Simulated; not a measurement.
## BaFeF4: checking a spin model with pencil and paper

Given the computed couplings of BaFeF4, work out by hand what they imply, and check the program's own numbers.

Calculated with an electronic-structure code; PBEsol with U = 4.5 eV on Fe d; plane-wave spin-polarised DFT, collinear, default PAW files, exchange couplings from one run's states.

**Measured values to reproduce.**

“Magnetic phase transition induced ferroelectric polarization in BaFeF4 with room temperature weak ferromagnetism” (2022, arxiv:2204.10052) quotes from earlier work for BaFeF4, orthorhombic BaMF4 type, A2_1am (earlier literature sample): ordering temperature (Neel temperature, earlier report) about 60 K [literature value cited for comparison; sample form not stated in the passage].

In doubt: warnings of the run leave room for a lower electronic state (in some of the runs), so energies may not be the lowest and differences between runs may mislead; couplings from runs with rigid moments are approximate, which bears on exchange couplings and what follows from them.

**1. Starting point**

It takes space group Cmc2_1 (No. 36, orthorhombic). The conventional cell has a = 4.240 Å, b = 14.873 Å, c = 5.834 Å, α = 90.00°, β = 90.00°, γ = 90.00°. Ba has 10 F at 2.63 to 3.36 Å nearest. Nearest to Fe lie 6 F at 2.00 to 2.12 Å. Nearest to F lie 2 Fe at 2.12 Å and 2 Ba at 2.84 to 3.36 Å. Nearest to F lie 1 Fe at 2.03 Å and 3 Ba at 2.63 to 3.01 Å. Nearest to F lie 1 Fe at 2.03 Å and 3 Ba at 2.64 to 2.71 Å. Nearest to F lie 2 Fe at 2.00 to 2.12 Å and 2 Ba at 2.86 Å. Farther neighbours and most contacts between anions are not listed.

**2. Given**

File input.yaml:

```yaml
crystal:
  lattice:
    - [2.12, -7.4365, 0.0]
    - [4.24, 14.873, 0.0]
    - [0.0, 0.0, 5.834]
  atoms:
    - { symbol: Ba, position: [0.15076, 0.42462, 0.96] }
    - { symbol: Ba, position: [0.15076, 0.92462, 0.96] }
    - { symbol: Ba, position: [0.84924, 0.07538, 0.46] }
    - { symbol: Ba, position: [0.84924, 0.57538, 0.46] }
    - { symbol: Fe, position: [0.58647, 0.206765, 0.50116], spin: 3.4 }
    - { symbol: Fe, position: [0.58647, 0.706765, 0.50116], spin: -3.4 }
    - { symbol: Fe, position: [0.41353, 0.293235, 0.00116], spin: -3.4 }
    - { symbol: Fe, position: [0.41353, 0.793235, 0.00116], spin: 3.4 }
    - { symbol: F, position: [0.0799, 0.46005, 0.5074] }
    - { symbol: F, position: [0.0799, 0.96005, 0.5074] }
    - { symbol: F, position: [0.9201, 0.03995, 0.0074] }
    - { symbol: F, position: [0.9201, 0.53995, 0.0074] }
    - { symbol: F, position: [0.669, 0.1655, 0.2236] }
    - { symbol: F, position: [0.669, 0.6655, 0.2236] }
    - { symbol: F, position: [0.331, 0.3345, 0.7236] }
    - { symbol: F, position: [0.331, 0.8345, 0.7236] }
    - { symbol: F, position: [0.6989, 0.15055, 0.699] }
    - { symbol: F, position: [0.6989, 0.65055, 0.699] }
    - { symbol: F, position: [0.3011, 0.34945, 0.199] }
    - { symbol: F, position: [0.3011, 0.84945, 0.199] }
    - { symbol: F, position: [0.4689, 0.26555, 0.3355] }
    - { symbol: F, position: [0.4689, 0.76555, 0.3355] }
    - { symbol: F, position: [0.5311, 0.23445, 0.8355] }
    - { symbol: F, position: [0.5311, 0.73445, 0.8355] }
magnetization:
  spin_polarized: true
kpoints:
  mp_grid: { grid: [6, 3, 4] }
  band_path:
    path:
      - [0.0, 0.0, 0.0]
      - [0.0, 0.0, 0.5]
      - [0.0, 0.5, 0.5]
      - [0.0, 0.5, 0.0]
      - [0.0, 0.0, 0.0]
      - [0.5, -0.5, 0.0]
      - [0.5, -0.5, 0.5]
    npoints: 11
hamiltonian:
  xc: pbesol
  hubbard:
    sites: [{ species: Fe, l: d, u_eff: 4.5, starting_ns: occupation_matrices }]
    projectors: ortho-atomic
scf:
  occupations: { method: fermi_dirac, width: 0.1 }
  lower_state_search: "off"
output:
  write_bands: true
  eigenstates:
    nscf_kmesh: { grid: [6, 3, 4] }
    top_band: c216
    exchange_couplings: { magnetic: [{ species: Fe }] }
checkpoint:
  read: ground.run
```

Launch:

```
$ dft run input.yaml --threads 8 --pin off --max-ram 16384MiB --backend cpu --events-out ev --progress --plain --runs-dir out
```

Numbers of over 12 decimals in the logs are rounded to 6 here.

Output:

```text
[...]
k-point 1 ↑: bands = [... 104 lower, 5.1066, 5.1918, 6.4485, 6.4558, 10.5153, 10.6058, 10.6939, 10.7399, ... 27 higher]
  k-point 2 ↑: bands = [... 104 lower, 5.1350, 5.1350, 6.4463, 6.4463, 10.6117, 10.6117, 10.7450, 10.7450, ... 27 higher]
  k-point 37 ↓: bands = [... 104 lower, 5.1186, 5.1933, 6.4283, 6.4381, 10.5985, 10.6211, 10.7382, 10.7401, ... 27 higher]
Occupation matrices written to <dir>
[key lines of the parts left out:]
SCF converged after 13 iterations
Magnetization: 0.0000 μB (108.0000 up, 108.0000 down)
Free energy (F): -54073.945228 eV
Fermi energy:    8.465588 eV
```

Wall time 30 min (8 threads of Arm Neoverse V2, shared host); peak memory 9.6 GiB; 4 h of CPU time.

This run about the antiferromagnetic state, at constrained moments, gave the couplings below. The convention is E = −Σ J_ij e_i·e_j over ordered pairs of unit vectors, so every pair counts twice and J > 0 favours parallel moments. The Fe atoms that carry the moments see the same couplings, so one of them stands for all; s is +1 for neighbours whose moment is parallel in this state and −1 for opposed ones.

| distance (Å) | neighbours z | s | J (meV) |
| --- | --- | --- | --- |
| 3.89 | 2 | -1 | -2.47 |
| 4.24 | 2 | -1 | -3.3 |

Shells beyond 4.24 Å are left out: from this cut on the running sum stays, over the next shells, within 2.5 % of the sum out to 11.4 Å, so closeness to the program's value is partly built in; the exercise shows the formula.

**3. The molecular field**

In mean field each spin sees h = 2 J₀ m along its own direction, with J₀ = Σ z s J (the 2 comes from counting each pair twice). For classical unit spins m = coth x − 1/x with x = h/k_BT, which is x/3 for small x, so order sets in at k_BT = 2 J₀/3.

| distance (Å) | z × s × J | term (meV) | running J₀ (meV) | 2 J₀/3k_B (K) |
| --- | --- | --- | --- | --- |
| 3.89 | 2 × (-1) × (-2.47) | 4.94 | 4.94 | 38.2 |
| 4.24 | 2 × (-1) × (-3.3) | 6.6 | 11.5 | 89.3 |

With k_B = 0.08617 meV/K: T = 2 × 11.54 / (3 × 0.08617) = 89.3 K. The program, summing all shells, gives 88.6 K.

**4. A check against total energies**

The energy of a collinear order is −Σ z s J a spin, with the signs s of that order. Summed by program over every pair out to 11.4 Å, against the free energies of self-consistent runs at a smearing of 0.1 eV (meV a magnetic atom, above «antiferro q=(0,1/2,0) +−−+»; q in fractions of the reciprocal vectors of the smallest cell):

| typed order | from the couplings | self-consistent | largest moment (μB) |
| --- | --- | --- | --- |
| antiferro q=(0,1/2,1/2) +−+− | 4.80 | 4.19 | 3.40 |
| antiferro +− | 13.0 | 12.5 | 3.40 |
| antiferro q=(1/2,1/2,0) +−+− | 23.1 | 21.8 | 3.41 |
| ferro ++ | 23.1 | 21.8 | 3.41 |

**5. Outcome**

| Quantity | Value |
| --- | --- |
| J₀ from the table | 11.5 meV |
| mean-field temperature by hand | 89.3 K |
| mean-field temperature of the program | 88.6 K |

What this shows: The table gives J₀ = 11.5 meV and a mean-field temperature of 89.3 K, 0.77 % from the program's value. Summed by distance, the neighbours at 4.24 Å support the order most, with 6.6 meV. The couplings miss the energies of the other orders by up to 14 %; leaving out the last 1 Å of pairs moves the sums by under 0.01 meV. Couplings as large as those listed do not join the spins in all three directions, so the real order hangs on weaker ones, and an isotropic model of layers or chains alone would not order above 0 K. Mean field leaves out fluctuations and overshoots; the program gave no Tyablikov temperature for this state. Possible causes of the miss against experiment: mean field itself overshoots; the U used is a customary value (see the range over U).

To bear in mind: The temperatures are classical; the common factor (S+1)/S = 1.5 would raise each of them and widen every miss. In sibling runs with other settings (the kind of rotation and the Hubbard U; 2 of 2 at rigid moments) the mean-field temperature, where this order stays the lowest by its couplings, runs from 97.0 to 104 K. This exercise is set only for crystals whose listed pairs give the program's mean-field value within 4 %, so that agreement is no test of the method. Temperatures are for classical spins of fixed length. The cell is a database entry; whether it is the phase that this substance takes at low temperature was not checked, so the results belong to this structure alone. Left out of this account: 3 Monte Carlo runs that failed a check (kept pairs that miss the full mean field or do not join the spins in all directions, a cold end out of equilibrium, or a doubtful anisotropy). The program's own search for lower states was off in the run that this rests on.

Comparison with the measured values:

```
                quantity  measured  mean field, by hand
ordering temperature (K)        60         89 (+48.8 %)
```

Measured values from arxiv:2204.10052 (2022).

Verdict: The ordering temperature is off by +48.8 %. Mean-field temperatures run high for given couplings and spin length. No cell relaxation is part of this session.

[Logs and program files are shortened in this print: banners, set-up blocks, solver, clock and traceback lines can be left out without a mark of their own.]

[Logs are printed without paths, hosts, clocks, repeated set-up lines and the standing remarks that a program may print on its own settings, such as how far it seeks lower states.]

[Hosts, paths, dates, database ids (printed as entryN), source tags and the programs' standing remarks are cut or masked in the printed files.]

[Where a cell is said to come from a database of computed structures, the database is the Materials Project.]
